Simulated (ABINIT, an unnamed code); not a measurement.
# A GW chain in ABINIT: Ba2H3I (P-3m1), part 2 of 3

How does a plane-wave GW calculation on Ba2H3I (P-3m1) run from the first input to the gap?

ABINIT 10.8.3.22 (patched build); LDA and many-body steps on it, plane waves. Known limits of the many-body steps: not at the basis limit; no spin-orbit coupling; coarse k mesh.

So far. Step 2 (Ground state): The gap is indirect, with the least direct gap 0.36 eV higher.

## Step 3: Bands along the symmetry lines

Level of this step: DFT, LDA, plane waves, norm-conserving pseudopotentials (ABINIT).

The cheap functional maps the bands first; the places of the edges decide which points the dearer methods must see.

Contents of run.abi:

```
acell 3*1.0 Angstrom
rprim 
  4.536403231722 0.000000000020 0.000000000000
  -2.268201615878 3.928640440471 0.000000000000
  0.000000000000 0.000000000000 8.119554120000
ntypat 3
znucl 56 1 53
natom 6
typat 1 1 2 2 2 3
xred 
  0.666666666667 0.333333333333 0.684719380000
  0.333333333333 0.666666666667 0.315280620000
  0.666666666667 0.333333333333 0.356100520000
  0.333333333333 0.666666666667 0.643899480000
  0.000000000000 0.000000000000 0.500000000000
  0.000000000000 0.000000000000 0.000000000000
pp_dirpath "pseudos"
pseudos "Ba.upf, H.upf, I.upf"
ecut 31
iscf -2
irdden 1
kptopt 0
nkpt 75
kpt 
  0.00000000 0.00000000 0.00000000
  0.06250000 0.00000000 0.00000000
  0.12500000 0.00000000 0.00000000
  0.18750000 0.00000000 0.00000000
  0.25000000 0.00000000 0.00000000
  0.31250000 0.00000000 0.00000000
  0.37500000 0.00000000 0.00000000
  0.43750000 0.00000000 0.00000000
  0.50000000 0.00000000 0.00000000
  0.47916667 0.04166667 0.00000000
  0.45833333 0.08333333 0.00000000
  0.43750000 0.12500000 0.00000000
  0.41666666 0.16666666 0.00000000
  0.39583333 0.20833333 0.00000000
  0.37500000 0.25000000 0.00000000
  0.35416666 0.29166666 0.00000000
  0.33333333 0.33333333 0.00000000
  0.29166666 0.29166666 0.00000000
  0.25000000 0.25000000 0.00000000
  0.20833333 0.20833333 0.00000000
  0.16666666 0.16666666 0.00000000
  0.12500000 0.12500000 0.00000000
  0.08333333 0.08333333 0.00000000
  0.04166667 0.04166667 0.00000000
  0.00000000 0.00000000 0.00000000
  0.00000000 0.00000000 0.06250000
  0.00000000 0.00000000 0.12500000
  0.00000000 0.00000000 0.18750000
  0.00000000 0.00000000 0.25000000
  0.00000000 0.00000000 0.31250000
  0.00000000 0.00000000 0.37500000
  0.00000000 0.00000000 0.43750000
  0.00000000 0.00000000 0.50000000
  0.06250000 0.00000000 0.50000000
  0.12500000 0.00000000 0.50000000
  0.18750000 0.00000000 0.50000000
  0.25000000 0.00000000 0.50000000
  0.31250000 0.00000000 0.50000000
  0.37500000 0.00000000 0.50000000
  0.43750000 0.00000000 0.50000000
  0.50000000 0.00000000 0.50000000
  0.47916667 0.04166667 0.50000000
  0.45833333 0.08333333 0.50000000
  0.43750000 0.12500000 0.50000000
  0.41666666 0.16666666 0.50000000
  0.39583333 0.20833333 0.50000000
  0.37500000 0.25000000 0.50000000
  0.35416666 0.29166666 0.50000000
  0.33333333 0.33333333 0.50000000
  0.29166666 0.29166666 0.50000000
  0.25000000 0.25000000 0.50000000
  0.20833333 0.20833333 0.50000000
  0.16666666 0.16666666 0.50000000
  0.12500000 0.12500000 0.50000000
  0.08333333 0.08333333 0.50000000
  0.04166667 0.04166667 0.50000000
  0.00000000 0.00000000 0.50000000
  0.50000000 0.00000000 0.50000000
  0.50000000 0.00000000 0.43750000
  0.50000000 0.00000000 0.37500000
  0.50000000 0.00000000 0.31250000
  0.50000000 0.00000000 0.25000000
  0.50000000 0.00000000 0.18750000
  0.50000000 0.00000000 0.12500000
  0.50000000 0.00000000 0.06250000
  0.50000000 -0.00000000 0.00000000
  0.33333333 0.33333333 0.50000000
  0.33333333 0.33333333 0.43750000
  0.33333333 0.33333333 0.37500000
  0.33333333 0.33333333 0.31250000
  0.33333333 0.33333333 0.25000000
  0.33333333 0.33333333 0.18750000
  0.33333333 0.33333333 0.12500000
  0.33333333 0.33333333 0.06250000
  0.33333333 0.33333333 0.00000000
istwfk *1
nband 22
nbdbuf 2
tolwfr 1e-08
nstep 40
prtwf 0
prtvol 0
indata_prefix "in"
outdata_prefix "out"
tmpdata_prefix "tmp"
```

Run with:

```bash
$ abinit run.abi > log
```

Numbers of over 12 decimals in the logs are rounded to 6 here.

The log of the run:

```text
.Version 10.8.3.22 of ABINIT. v10.8.2 released Aug 2026.

 Symmetries : space group P-3 m 1 (#164); Bravais hP (primitive hexag.)
[... echo of the input left out ...]
== DATASET  1 ==================================================================
-   mpi_nproc: 1, omp_nthreads: -1 (-1 if OMP is not activated)

--- !DatasetInfo
iteration_state: {dtset: 1, }
dimensions: {natom: 6, nkpt: 75, mband: 22, nsppol: 1, nspinor: 1, nspden: 1, mpw: 8102, }
cutoff_energies: {ecut:  31.0, pawecutdg:  -1.0, }
electrons: {nelect:   3.00000000E+01, charge:   0.00000000E+00, occopt:   1.00000000E+00, tsmear:   1.00000000E-02, }

 Real(R)+Recip(G) space primitive vectors, cartesian coordinates (Bohr,Bohr^-1):
 R(1)=  8.5725597  0.0000000  0.0000000  G(1)=  0.1166513  0.0673486  0.0000000
 R(2)= -4.2862799  7.4240545  0.0000000  G(2)=  0.0000000  0.1346973  0.0000000
 R(3)=  0.0000000  0.0000000 15.3437336  G(3)=  0.0000000  0.0000000  0.0651732
 Unit cell volume ucvol=  9.7652354E+02 bohr^3
 Angles (23,13,12)=  9.00000000E+01  9.00000000E+01  1.20000000E+02 degrees

 getcut: wavevector=  0.0000  0.0000  0.0000  ngfft=  45  45  80
         ecut(hartree)=     31.000   => boxcut(ratio)=   2.04784

--- Pseudopotential description ------------------------------------------------
- Ba Generated using ONCVPSP code by D. R. Hamann
- 56.00000  10.00000  180309                  znucl, zion, pspdat
12 -1012 2 -1 1912                            pspcod,pspxc,lmax,lloc,mmax
     nproj     2     2     2
  pspatm : epsatm=   25.95172157
         --- l  ekb(1:nproj) -->
             0    6.668455    0.685657
             1    5.046948    0.410312
             2    2.551809    0.419281
 pspatm: atomic psp has been read  and splines computed

- H Generated using ONCVPSP code by D. R. Hamann
-  1.00000   1.00000  180309                  znucl, zion, pspdat
12 -1012 1 -1 1180                            pspcod,pspxc,lmax,lloc,mmax
     nproj     2     1     0
  pspatm : epsatm=    0.35439867
         --- l  ekb(1:nproj) -->
[...]
1   -0.275071
 pspatm: atomic psp has been read  and splines computed

- I Generated using ONCVPSP code by D. R. Hamann
- 53.00000   7.00000  180309                  znucl, zion, pspdat
12 -1012 2 -1 1182                            pspcod,pspxc,lmax,lloc,mmax
     nproj     2     2     2
  pspatm : epsatm=   17.18700033
         --- l  ekb(1:nproj) -->
[...]
pspatm: atomic psp has been read  and splines computed

--------------------------------------------------------------------------------

================================================================================
 prteigrs : about to open file out_EIG
 Non-SCF case, kpt    1 (  0.00000  0.00000  0.00000), residuals and eigenvalues=
  5.10E-09  2.70E-09  2.16E-09  3.44E-09  2.06E-09  7.57E-09  3.96E-09  4.69E-09
[...]
2.4796E-01  2.6050E-01  2.7610E-01  2.9214E-01
[...]
Non-SCF case, kpt   74 (  0.33333  0.33333  0.06250), residuals and eigenvalues=
[...]
Non-SCF case, kpt   75 (  0.33333  0.33333  0.00000), residuals and eigenvalues=
[...]
--- !ResultsGS
iteration_state: {dtset: 1, }
comment   : Summary of ground state results
lattice_vectors:
- [  8.5725597,   0.0000000,   0.0000000, ]
- [ -4.2862799,   7.4240545,   0.0000000, ]
- [  0.0000000,   0.0000000,  15.3437336, ]
lattice_lengths: [   8.57256,    8.57256,   15.34373, ]
lattice_angles: [ 90.000,  90.000, 120.000, ] # degrees, (23, 13, 12)
lattice_volume:   9.7652354E+02
convergence: {deltae:  0.000E+00, res2:  0.000E+00, residm:  9.964E-09, diffor:  0.000E+00, }
etotal    :  -7.12747994E+01
entropy   :   0.00000000E+00
fermie    :   1.44718785E-01
cartesian_stress_tensor: null
pressure_GPa: null
xred      :
- [  6.6667E-01,   3.3333E-01,   6.8472E-01, Ba]
- [  3.3333E-01,   6.6667E-01,   3.1528E-01, Ba]
- [  6.6667E-01,   3.3333E-01,   3.5610E-01,  H]
- [  3.3333E-01,   6.6667E-01,   6.4390E-01,  H]
- [  0.0000E+00,   0.0000E+00,   5.0000E-01,  H]
- [  0.0000E+00,   0.0000E+00,   0.0000E+00,  I]
cartesian_forces: null
force_length_stats: {min: null, max: null, mean: null, }

 Integrated electronic density in atomic spheres:
 ------------------------------------------------
 Atom  Sphere_radius  Integrated_density
[...]
================================================================================

 ----iterations are completed or convergence reached----

 Mean square residual over all n,k,spin=   52.452E-10; max=  99.638E-10
 reduced coordinates (array xred) for    6 atoms
[...]
0.000000000000      0.000000000000      0.500000000000
       0.000000000000      0.000000000000      0.000000000000

 cartesian coordinates (angstrom) at end:
[...]
5      0.000000     0.000000     4.059777
    6      0.000000     0.000000     0.000000
 length scales=  1.889726125908  1.889726125908  1.889726125908 bohr
              =  1.000000000000  1.000000000000  1.000000000000 angstroms
 prteigrs : about to open file out_EIG
 Eigenvalues (hartree) for nkpt=  75  k points:
 kpt#   1, nband= 22, wtk=  1.00000, kpt=  0.0000  0.0000  0.0000 (reduced coord)
[...]
kpt#   2, nband= 22, wtk=  1.00000, kpt=  0.0625  0.0000  0.0000 (reduced coord)
[...]
kpt#   3, nband= 22, wtk=  1.00000, kpt=  0.1250  0.0000  0.0000 (reduced coord)
[...]
kpt#  74, nband= 22, wtk=  1.00000, kpt=  0.3333  0.3333  0.0625 (reduced coord)
[...]
0.22838    0.25192    0.29789    0.31351    0.31351    0.35942
 kpt#  75, nband= 22, wtk=  1.00000, kpt=  0.3333  0.3333  0.0000 (reduced coord)
  -0.86397   -0.86397   -0.34657   -0.33088   -0.33088   -0.31729   -0.31480   -0.31480
  -0.31291    0.01575    0.01575    0.02480    0.07012    0.07601    0.07601    0.22767
   0.22767    0.25163    0.29811    0.31400    0.31400    0.36067

== END DATASET(S) ==============================================================
================================================================================

 -outvars: echo values of variables after computation  --------
            nband          22
             nkpt          75
          spgroup         164
 [... the other variables as echoed above ...]

 Calculation completed.
```

Numbers from this step:

```yaml
gap: 1.962 eV
k_of_the_valence_top: 0, 0, 0.5
k_of_the_conduction_bottom: 0.5, 0, 0.5
least_direct_gap: 2.324 eV
```

The gap is 1.962 eV, as in the run before at this level.

The electronic bands at the labelled points (eV, zero at the top of the highest filled band):

```csv
point,band 12,band 13,band 14,band 15,band 16,band 17,band 18,band 19
Γ,-2.39,-2.39,-2.23,-0.05,2.42,2.50,2.50,2.59
halfway,-2.65,-2.58,-2.27,-1.13,2.83,2.85,3.03,3.15
M,-2.76,-2.33,-1.93,-1.77,2.57,3.04,3.22,3.58
halfway,-3.04,-2.15,-1.94,-1.81,2.33,2.80,2.92,3.77
K,-3.26,-2.03,-1.87,-1.87,2.26,2.26,2.91,4.17
halfway,-2.72,-2.54,-2.25,-1.32,2.74,2.86,3.04,3.06
Γ,-2.39,-2.39,-2.23,-0.05,2.42,2.50,2.50,2.59
halfway,-2.40,-2.40,-2.25,-0.03,2.40,2.40,2.47,2.81
A,-2.41,-2.41,-2.31,0.00,2.32,2.32,2.44,3.11
halfway,-2.57,-2.48,-2.28,-1.23,2.12,2.56,2.85,3.43
L,-2.73,-2.19,-2.11,-1.90,1.96,2.69,2.86,4.34
halfway,-3.06,-2.07,-2.05,-1.94,2.48,2.76,2.87,4.21
H,-3.30,-2.02,-1.94,-1.94,2.92,2.92,3.09,4.33
halfway,-2.81,-2.40,-2.22,-1.41,1.99,2.97,2.99,3.27
A,-2.41,-2.41,-2.31,0.00,2.32,2.32,2.44,3.11
jump to L,-2.73,-2.19,-2.11,-1.90,1.96,2.69,2.86,4.34
halfway,-2.74,-2.29,-1.94,-1.89,2.24,2.90,2.93,3.73
M,-2.76,-2.33,-1.93,-1.77,2.57,3.04,3.22,3.58
jump to H,-3.30,-2.02,-1.94,-1.94,2.92,2.92,3.09,4.33
halfway,-3.28,-2.02,-1.91,-1.91,2.54,2.54,3.01,4.15
K,-3.26,-2.03,-1.87,-1.87,2.26,2.26,2.91,4.17
```

## Step 4: Empty states on the mesh, 3×3×1 mesh, 93 bands

The sums over transitions need many empty states on a uniform mesh; this step solves for them.

Contents of run.abi:

```
acell 3*1.0 Angstrom
rprim 
  4.536403231722 0.000000000020 0.000000000000
  -2.268201615878 3.928640440471 0.000000000000
  0.000000000000 0.000000000000 8.119554120000
ntypat 3
znucl 56 1 53
natom 6
typat 1 1 2 2 2 3
xred 
  0.666666666667 0.333333333333 0.684719380000
  0.333333333333 0.666666666667 0.315280620000
  0.666666666667 0.333333333333 0.356100520000
  0.333333333333 0.666666666667 0.643899480000
  0.000000000000 0.000000000000 0.500000000000
  0.000000000000 0.000000000000 0.000000000000
pp_dirpath "pseudos"
pseudos "Ba.upf, H.upf, I.upf"
ecut 31
ngkpt 3 3 1
nshiftk 1
shiftk 0 0 0
kptopt 1
chksymbreak 0
iscf -2
irdden 1
istwfk *1
nband 93
nbdbuf 8
tolwfr 1e-09
nstep 60
prtvol 0
indata_prefix "in"
outdata_prefix "out"
tmpdata_prefix "tmp"
```

Run with:

```bash
$ abinit run.abi > log
```

The log of the run:

```text
.Version 10.8.3.22 of ABINIT. v10.8.2 released Aug 2026.

 Symmetries : space group P-3 m 1 (#164); Bravais hP (primitive hexag.)
[... echo of the input left out ...]
== DATASET  1 ==================================================================
-   mpi_nproc: 1, omp_nthreads: -1 (-1 if OMP is not activated)

--- !DatasetInfo
iteration_state: {dtset: 1, }
dimensions: {natom: 6, nkpt: 3, mband: 93, nsppol: 1, nspinor: 1, nspden: 1, mpw: 8061, }
cutoff_energies: {ecut:  31.0, pawecutdg:  -1.0, }
electrons: {nelect:   3.00000000E+01, charge:   0.00000000E+00, occopt:   1.00000000E+00, tsmear:   1.00000000E-02, }

 Real(R)+Recip(G) space primitive vectors, cartesian coordinates (Bohr,Bohr^-1):
 R(1)=  8.5725597  0.0000000  0.0000000  G(1)=  0.1166513  0.0673486  0.0000000
 R(2)= -4.2862799  7.4240545  0.0000000  G(2)=  0.0000000  0.1346973  0.0000000
 R(3)=  0.0000000  0.0000000 15.3437336  G(3)=  0.0000000  0.0000000  0.0651732
 Unit cell volume ucvol=  9.7652354E+02 bohr^3
 Angles (23,13,12)=  9.00000000E+01  9.00000000E+01  1.20000000E+02 degrees

 getcut: wavevector=  0.0000  0.0000  0.0000  ngfft=  45  45  80
         ecut(hartree)=     31.000   => boxcut(ratio)=   2.04784

--- Pseudopotential description ------------------------------------------------
- Ba Generated using ONCVPSP code by D. R. Hamann
- 56.00000  10.00000  180309                  znucl, zion, pspdat
12 -1012 2 -1 1912                            pspcod,pspxc,lmax,lloc,mmax
     nproj     2     2     2
  pspatm : epsatm=   25.95172157
         --- l  ekb(1:nproj) -->
             0    6.668455    0.685657
             1    5.046948    0.410312
             2    2.551809    0.419281
 pspatm: atomic psp has been read  and splines computed

- H Generated using ONCVPSP code by D. R. Hamann
-  1.00000   1.00000  180309                  znucl, zion, pspdat
12 -1012 1 -1 1180                            pspcod,pspxc,lmax,lloc,mmax
     nproj     2     1     0
  pspatm : epsatm=    0.35439867
         --- l  ekb(1:nproj) -->
[...]
1   -0.275071
 pspatm: atomic psp has been read  and splines computed

- I Generated using ONCVPSP code by D. R. Hamann
- 53.00000   7.00000  180309                  znucl, zion, pspdat
12 -1012 2 -1 1182                            pspcod,pspxc,lmax,lloc,mmax
     nproj     2     2     2
  pspatm : epsatm=   17.18700033
         --- l  ekb(1:nproj) -->
[...]
pspatm: atomic psp has been read  and splines computed

--------------------------------------------------------------------------------

================================================================================
 prteigrs : about to open file out_EIG
 Non-SCF case, kpt    1 (  0.00000  0.00000  0.00000), residuals and eigenvalues=
  6.46E-10  4.48E-10  2.88E-10  5.87E-10  1.83E-10  3.42E-10  3.24E-10  2.34E-10
[...]
2.20E-10  6.12E-10  4.93E-10  9.97E-10  4.78E-10  9.99E-10  2.48E-10  4.00E-10
[...]
1.32E-07  5.29E-06  2.16E-08  1.42E-06  2.15E-05
 -8.6664E-01 -8.6348E-01 -3.5862E-01 -3.1490E-01 -3.1484E-01 -3.1484E-01
 -3.1385E-01 -3.1023E-01 -3.1023E-01  4.1066E-03  9.2767E-03  5.6982E-02
  5.6982E-02  6.2810E-02  1.4282E-01  2.3366E-01  2.3654E-01  2.3654E-01
[...]
1.1805E+00  1.1805E+00  1.1952E+00  1.1996E+00  1.1996E+00  1.2274E+00
  1.2316E+00  1.2396E+00  1.2396E+00  1.2494E+00  1.2584E+00  1.2584E+00
[...]
prteigrs : prtvol=0 or 1, do not print more k-points.

--- !ResultsGS
iteration_state: {dtset: 1, }
comment   : Summary of ground state results
lattice_vectors:
- [  8.5725597,   0.0000000,   0.0000000, ]
- [ -4.2862799,   7.4240545,   0.0000000, ]
- [  0.0000000,   0.0000000,  15.3437336, ]
lattice_lengths: [   8.57256,    8.57256,   15.34373, ]
lattice_angles: [ 90.000,  90.000, 120.000, ] # degrees, (23, 13, 12)
lattice_volume:   9.7652354E+02
convergence: {deltae:  0.000E+00, res2:  0.000E+00, residm:  9.992E-10, diffor:  0.000E+00, }
etotal    :  -7.12747994E+01
entropy   :   0.00000000E+00
fermie    :   1.44718785E-01
cartesian_stress_tensor: null
pressure_GPa: null
xred      :
- [  6.6667E-01,   3.3333E-01,   6.8472E-01, Ba]
- [  3.3333E-01,   6.6667E-01,   3.1528E-01, Ba]
- [  6.6667E-01,   3.3333E-01,   3.5610E-01,  H]
- [  3.3333E-01,   6.6667E-01,   6.4390E-01,  H]
- [  0.0000E+00,   0.0000E+00,   5.0000E-01,  H]
- [  0.0000E+00,   0.0000E+00,   0.0000E+00,  I]
cartesian_forces: null
force_length_stats: {min: null, max: null, mean: null, }

 Integrated electronic density in atomic spheres:
 ------------------------------------------------
 Atom  Sphere_radius  Integrated_density
[...]
================================================================================

 ----iterations are completed or convergence reached----

 Mean square residual over all n,k,spin=   49.641E-11; max=  99.917E-11
 reduced coordinates (array xred) for    6 atoms
[...]
0.000000000000      0.000000000000      0.500000000000
       0.000000000000      0.000000000000      0.000000000000

 cartesian coordinates (angstrom) at end:
    1      2.268202     1.309547     5.559616
    2     -1.133e-11     2.619094     2.559938
    3      2.268202     1.309547     2.891377
    4     -1.133e-11     2.619094     5.228177
    5      0.000000     0.000000     4.059777
    6      0.000000     0.000000     0.000000
 length scales=  1.889726125908  1.889726125908  1.889726125908 bohr
              =  1.000000000000  1.000000000000  1.000000000000 angstroms
 prteigrs : about to open file out_EIG
 Eigenvalues (hartree) for nkpt=   3  k points:
 kpt#   1, nband= 93, wtk=  0.11111, kpt=  0.0000  0.0000  0.0000 (reduced coord)
[...]
1.09972    1.09972    1.14158    1.14158    1.14551    1.17291    1.18048    1.18048
   1.19522    1.19962    1.19962    1.22741    1.23162    1.23958    1.23958    1.24938
   1.25839    1.25841    1.26623    1.26623    1.27303
 prteigrs : prtvol=0 or 1, do not print more k-points.

== END DATASET(S) ==============================================================
================================================================================

 -outvars: echo values of variables after computation  --------
            nband          93
             nkpt           3
          spgroup         164
 [... the other variables as echoed above ...]

 Calculation completed.
```

This step gave:

```
gap                                                           : 2.309 eV
k of the valence top                                          : 0, 0, 0
k of the conduction bottom                                    : 0.3333, 0.3333, 0
least direct gap                                              : 2.472 eV
k points computed                                             : 3
lowest point of the top converged band, above the valence top : 29.05 eV
```

On this mesh the gap is 2.309 eV. The earlier step found 1.962 eV, so this mesh misses an edge.

(Part 2 of 3 ends here.)

[Paths, hosts, dates, memory and timing lines, banners, echoed tables and standing remarks are left out of the program output.]

[Logs are printed without paths, hosts, clocks, repeated set-up lines and the standing remarks that a program may print on its own settings, such as how far it seeks lower states.]

[Runs of the session that timed out or met a known fault of the program may be left out.]

[Hosts, paths, dates, database ids (printed as entryN), source tags and the programs' standing remarks are cut or masked in the printed files.]

[G0W0 gaps are taken among the corrected bands and points alone; a level outside them can change the order at an edge.]

[Where the unnamed code stands beside ABINIT at settings called matched, ABINIT's density can come from a denser mesh and the files from another edition; pairs whose starting gaps differed by over 0.03 eV were left out, so agreement reads better than it is.]
